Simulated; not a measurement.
# Monolayer T-TaSe2: surface electronic structure, part 3 of 3

Aim: the bands that angle-resolved photoemission would see on monolayer T-TaSe2, and the vacuum level. The plain 1×1 cell leaves out the charge-density wave that the real sheet forms. Spin–orbit coupling is left out of the bands unless a step names it.

DFT, PBEsol, plane-wave PAW, default files, scalar-relativistic.

So far, work function, upper face (eV): step 2 (relaxing the atoms) 4.70.

## 3. Bands by layer (continued)

Shapes are the site's partial DOS without matrix elements, which overweights lines from ligand s bands. Emission peaks, by row:

```csv
line,energy (eV),height (%)
Se K-beta valence,-3.35,100
"Se K-beta valence, E along x",-3.4,95.85
"Se K-beta valence, E along y",-3.4,95.85
"Se K-beta valence, E along z",-3.3,108.3
Se L3-N1,-13.2,100
Ta L-beta5,-3.4,100
```

The spectra weight each projected shell by its atomic cross section (Dirac–Hartree–Slater) and angular factor, for linear light with the analyser at 54.7° from the polarisation. Broadening, on top of any smearing of the DOS itself: a Gaussian of 0.35 eV and a Lorentzian of 0.2 eV plus 0.05 times the binding energy (full widths), Fermi edge at 77 K. Each atom is damped by exp[−depth/(λ cos θ)], θ = 0° from the normal, λ from the universal curve. The files freeze Ta 4f, so the spectra stop above those lines. Curves are cut 10 eV under the photon energy, above any shell that the free atom's threshold puts out of reach, or at the lower edge of the window: 16.6 eV at 60 eV, 16.6 eV at 400 eV, 16.6 eV at 1486.7 eV and 16.6 eV at 9251.7 eV. A star in tables and legends marks shells that hold the states left over by the projection (1.0 % of the filled ones), a stand-in for orbitals that the files don't project on. Dipole terms alone, which is rough above 3 keV; no background, satellites or final-state effects.

Share of each shell in the spectrum's area (%), by photon energy:

```csv
shell,60 eV,400 eV,1486.7 eV,9251.7 eV
Se 4s,14.2,28.4,26.3,49.8
Se 4p,16.5,52.2,40.2,24.0
Ta 6s,0.3,0.8,0.9,3.1
Ta 5d,68.8,18.5,32.4,22.7
```

Cross sections used, in Mb an electron:

```csv
shell,60 eV,400 eV,1486.7 eV,9251.7 eV
Se 4s,0.091,0.0099,0.0011,2.4e-5
Se 4p,0.044,0.0076,6.9e-4,4.9e-6
Ta 6s,0.013,0.0016,2.3e-4,8.5e-6
Ta 5d,0.43,0.0060,0.0012,1.0e-5
```

Regions along c: top from 10.4 to 14.8 Å, middle from 8.3 to 10.0 Å.

States with weight above 0.08 nearest the zero at K of the zone, within the window kept, -6.5 to 2.2 eV (levels that the program groups as degenerate share a row):

```csv
E (eV),"weight, total","weight, top","weight, middle",spin
-4.94,2.00,0.51,0.55,down
-4.94,2.00,0.51,0.55,up
-3.35,2.00,0.50,0.79,down
-3.35,2.00,0.50,0.79,up
-3.34,1.00,0.38,0.07,down
-3.34,1.00,0.38,0.07,up
1.22,1.00,0.04,0.77,down
1.22,1.00,0.04,0.77,up
1.49,2.00,0.29,1.23,down
1.49,2.00,0.29,1.23,up
```

States with weight above 0.08 nearest the zero at Γ of the zone, within the window kept, -6.5 to 2.2 eV (levels that the program groups as degenerate share a row):

```csv
E (eV),"weight, total","weight, top","weight, middle",spin
-3.27,2.00,0.30,1.04,down
-3.27,2.00,0.30,1.04,up
-2.41,1.00,0.30,0.20,down
-2.41,1.00,0.30,0.20,up
-0.16,2.00,0.73,0.16,down
-0.16,2.00,0.73,0.16,up
0.11,2.00,0.11,1.44,down
0.11,2.00,0.11,1.44,up
0.21,1.00,0.19,0.38,down
0.21,1.00,0.19,0.38,up
```

States with weight above 0.08 nearest the zero at M of the zone, within the window kept, -6.5 to 2.2 eV (levels that the program groups as degenerate share a row):

```csv
E (eV),"weight, total","weight, top","weight, middle",spin
-3.40,1.00,0.22,0.32,down
-3.40,1.00,0.22,0.32,up
-2.64,1.00,0.29,0.29,down
-2.64,1.00,0.29,0.29,up
-1.58,1.00,0.34,0.13,down
-1.58,1.00,0.34,0.13,up
-1.08,1.00,0.17,0.48,down
-1.08,1.00,0.17,0.48,up
2.10,1.00,0.01,0.93,down
2.10,1.00,0.01,0.93,up
```

The largest force component on a free atom is 0.056 eV/Å, a little over the usual target of 0.03 eV/Å. The starting moments died away, so the state found is non-magnetic. At the Fermi level the DOS is 1.53 states/eV a cell, and on the broadened curves Ta 5d holds 73 % of the total there.

## 4. Maps in the surface zone

Analysers record intensity over the zone at fixed energy, so the same weights are taken on a square grid of wave vectors.

The input, input.yaml:

```yaml
crystal:
  lattice:
    - [3.4929708956, 0.0, 0.0]
    - [-1.7464854478, 3.0250015303, 0.0]
    - [0.0, 0.0, 18.2696150586]
  atoms:
    - { symbol: Se, position: [0.6666666667, 0.3333333333, 0.5888495279] }
    - { symbol: Ta, position: [0.0, 0.0, 0.500003338], spin: -0.6 }
    - { symbol: Se, position: [0.3333333333, 0.6666666667, 0.4111571481] }
magnetization:
  spin_polarized: true
kpoints:
  mp_grid: { grid: [12, 12, 1] }
scf:
  occupations: { method: fermi_dirac, width: 0.05 }
  n_extra_bands: 8
hamiltonian:
  xc: pbesol
  pseudopotentials: { kind: paw }
output:
  forces: true
  write_potential: true
  volumetric_format: []
  eigenstates:
    kpoints:
      - [0.2839704, -0.262085, 0.0]
      - [0.3555734, -0.2978865, 0.0]
      - [0.4271763, -0.333688, 0.0]
      - [0.4987793, -0.3694895, 0.0]
      - [-0.4296177, -0.4052909, 0.0]
      - [-0.3580148, -0.4410924, 0.0]
      # [... 114 more points ...]
      - [-0.071603, 0.0358015, 0.0]
      - [0.0, 0.0, 0.0]
    e_range: [-3.0, 1.5]
    unfold:
      supercell_matrix: [[1, 0, 0], [0, 1, 0], [0, 0, 1]]
      layers:
        axis: 3
        edges: [0.191575, 0.432891, 0.455264, 0.544736, 0.567109, 0.808425]
```

Run with:

```bash
$ dft run input.yaml --threads 2 --pin off --max-ram 4096MiB --backend cpu --events-out ev --progress --plain --runs-dir out
```

Numbers of over 12 decimals in the logs are rounded to 6 here.

What it wrote:

```text
[...]
Crystal: 3 atoms, lattice volume = 193.041 Å³
Basis set: ecut = 420 eV, 3763 PW (Γ), exchange–correlation on 48×48×250 points (8 copies of the dense FFT grid, shifted against one another)
Bands: 31, of which v1, the nominal top of the filled ones, is band 23 counted from 1 (22 counted from 0)
Symmetry: 12 space group operations
[...]
k-points: 19 of 144
[...]
Starting moments: Σ|m| = 0.6 μB on 1 of 3 sites
[...]
SCF iter  10: F=-20657.271384 eV  HF=-20657.271384 eV  |F-HF|=3.64e-12  |Δ(HF+E_count)|=   3.45e-9  Δρ=8.98e-8 (↑7.78e-8 ↓8.98e-8)  dr2=4.01e-11  dr2_m=7.33e-12  M=-0.000 μB ∫|m|=0.000 μB  ethr=3.51e-12  ⟨swp⟩=12.3  Hψ=7703  notcnv=0
SCF 1 converged in 10 iterations: F = -20657.271384 eV  dr2 = 4.01e-11
[...]
SCF converged after 10 iterations
Magnetization: -0.0000 μB (22.5000 up, 22.5000 down)
Absolute magnetization: 0.0000 μB (∫|ρ↑−ρ↓|, with the PAW one-centre terms)
[...]
Per-site moments (μB) at R_I (Å): [(-2.603742886080086e-7, 1.067864), (-7.783547469835653e-7, 1.067864), (-2.6037428877209307e-7, 1.067864)]
Free energy (F): -20657.271384 eV
[...]
Internal energy: -20657.259179 eV  (E = F + TS)
E sigma→0 (E₀):  -20657.265281 eV
Entropy (-TS):   -0.012205 eV (-4.068 meV/atom)
Fermi energy:    0.896502 eV
[...]
--- Forces (eV/Å), atoms counted from 1 ---
  atom   1  Se    -0.00000000     0.00000000     0.05587775
  atom   2  Ta     0.00000000    -0.00000000     0.00000000
  atom   3  Se    -0.00000000    -0.00000000    -0.05587775
  max |Σ_I F_I| component: 5.78e-18 eV/Å
--- Band table (eV; the first three rows and the last of 38) ---
  k-point 0 ↑: bands = [... 19 lower, -1.5126, 0.7331, 0.7331, 1.0036, 1.0036, 1.1040, 4.7476, 4.9330, ... 4 higher]
  k-point 1 ↑: bands = [... 19 lower, -1.2123, -0.2729, 0.1696, 0.9889, 1.5685, 1.6000, 4.4117, 4.8753, ... 4 higher]
  k-point 2 ↑: bands = [... 19 lower, -1.6643, -0.9138, -0.3841, 0.7518, 2.0151, 2.1185, 3.8976, 4.8178, ... 4 higher]
  k-point 18 ↓: bands = [... 19 lower, -2.4589, -2.4589, -2.4420, 2.1166, 2.3867, 2.3867, 4.8890, 4.8890, ... 4 higher]
```

It took 29 s on 2 threads of Arm Neoverse V2, shared host; peak memory 0.9 GiB.

A(k, E = +0.00 eV), top over kx and ky. Zero: Fermi level; centre [0, 0, 0]; axes [1, 0, 0], [0, 1, 0].

Ten even steps from '_' (0.00 eV⁻¹) to '@' (2.34 eV⁻¹):
```
______....______::______::______....______
..%%____________@@______@@____________%%..
________________**______**________________
__--..__________@@______@@__________..--__
________--______::______::______--________
__________--__________________--__________
..______________________________________..
__**____________..##__##..____________**__
____....________++__##__++________....____
__________**____==......==____**__________
____________________++____________________
__________**____==......==____**__________
____....________++__##__++________....____
__**____________..##__##..____________**__
..______________________________________..
__________--__________________--__________
________--______::______::______--________
__--..__________@@______@@__________..--__
________________**______**________________
..%%____________@@______@@____________%%..
______....______::______::______....______
```
Columns: kx (Å⁻¹) from -1.29 to 1.29; rows upwards: ky (Å⁻¹) from -1.29 to 1.29.

A(k, E = -0.50 eV), top over kx and ky. Zero: Fermi level; centre [0, 0, 0]; axes [1, 0, 0], [0, 1, 0].

Ten even steps from '0' (0.00 eV⁻¹) to '9' (2.41 eV⁻¹):
```
150000000909000000051
000000000303000000000
000000000202000000000
000000000404000000000
011000000909000000110
300020000101000020003
090005000060000500090
001100100000001001100
000013110000011310000
000000000050000000000
000000000303000000000
000000000050000000000
000013110000011310000
001100100000001001100
090005000060000500090
300020000101000020003
011000000909000000110
000000000404000000000
000000000202000000000
000000000303000000000
150000000909000000051
```
Columns: kx (Å⁻¹) from -1.29 to 1.29; rows upwards: ky (Å⁻¹) from -1.29 to 1.29.

Levels are drawn here with a half width of 0.05 eV, so heights of A(k,E) don't compare between steps with other widths.

In the map at +0.00 eV the intensity peaks 0.94 Å⁻¹ from the map's centre (the map runs past the first zone), and 12 % of the points pass 30 % of that peak; the grid step of 0.13 Å⁻¹ is coarse against sharp contours.

## 5. Another try

In this try the input is made faulty on purpose, to show what that does.

This step: DFT, PBEsol, plane-wave PAW, default files, scalar-relativistic; changed: magnetization.spin_polarized = "yes please", scf.max_iter = 50.

input.yaml, the sections that differ from step 4:

```yaml
magnetization:
  spin_polarized: "yes please"
scf:
  occupations: { method: fermi_dirac, width: 0.05 }
  n_extra_bands: 8
  max_iter: 50
output:
  forces: true
  write_potential: true
  volumetric_format: []
  dos:
    projected: true
    de: 0.05
    e_range: [-30, 12]
    method: { smearing: { sigma: 0.15, scheme: gaussian } }
# crystal, kpoints, hamiltonian: as in step 4
```

What it wrote:

```text
Error: YAML parse error: error: line 11 column 19: invalid boolean (strict mode expects true/false)
  --> <input>:11:19
   |
 9 |     - { symbol: Se, position: [0.3333333333, 0.6666666667, 0.4111571481] }
10 | magnetization:
11 |   spin_polarized: "yes please"
   |                   ^ invalid boolean (strict mode expects true/false)
12 | kpoints:
13 |   mp_grid: { grid: [12, 12, 1] }
   |
```

The job ended after 0.02 s (2 threads; peak memory 0.021 GiB).

The run ended with an error.

The program's message: “Error: YAML parse error: error: line 11 column 19: invalid boolean (strict mode expects true/false)”

The change that led to it: magnetization.spin_polarized = "yes please".

## 6. Outcome

```json
{
  "work function": "4.70 eV"
}
```

**Reading.** The Fermi level of monolayer T-TaSe2 lies 4.70 eV below the vacuum. At 1486.7 eV the valence spectrum has its highest listed peaks within 13 eV at 0.3 eV (Ta 5d), 3.4 eV (Se 4p) and 4.8 eV (Se 4p). The shell named is the one with most of the intensity, cross sections included, not always the one with most states there. In the main run, from 1486.7 eV towards hard X-rays the Se 4s share grows by 23 points, as its cross section falls more slowly with photon energy than those of the shells it gains on. The structure comes from a computed Materials Project entry, not from a measurement. This material forms a charge-density wave below an ordering temperature, which the 1×1 cell can't hold. The in-plane lattice is the parent's, not this functional's own. Small or evenly spaced maxima in the DOS and spectra can be ripples of the k-mesh. Spin–orbit coupling is left out, which matters for the heavy atoms here.

[Logs are printed without paths, hosts, clocks, repeated set-up lines and the standing remarks that a program may print on its own settings, such as how far it seeks lower states.]

[Hosts, paths, dates, database ids (printed as entryN), source tags and the programs' standing remarks are cut or masked in the printed files.]

[Maps of the electrostatic potential energy from the program leave out the sawtooth potential of an applied field or a dipole correction, so their vacuum need not be flat; work functions include it.]
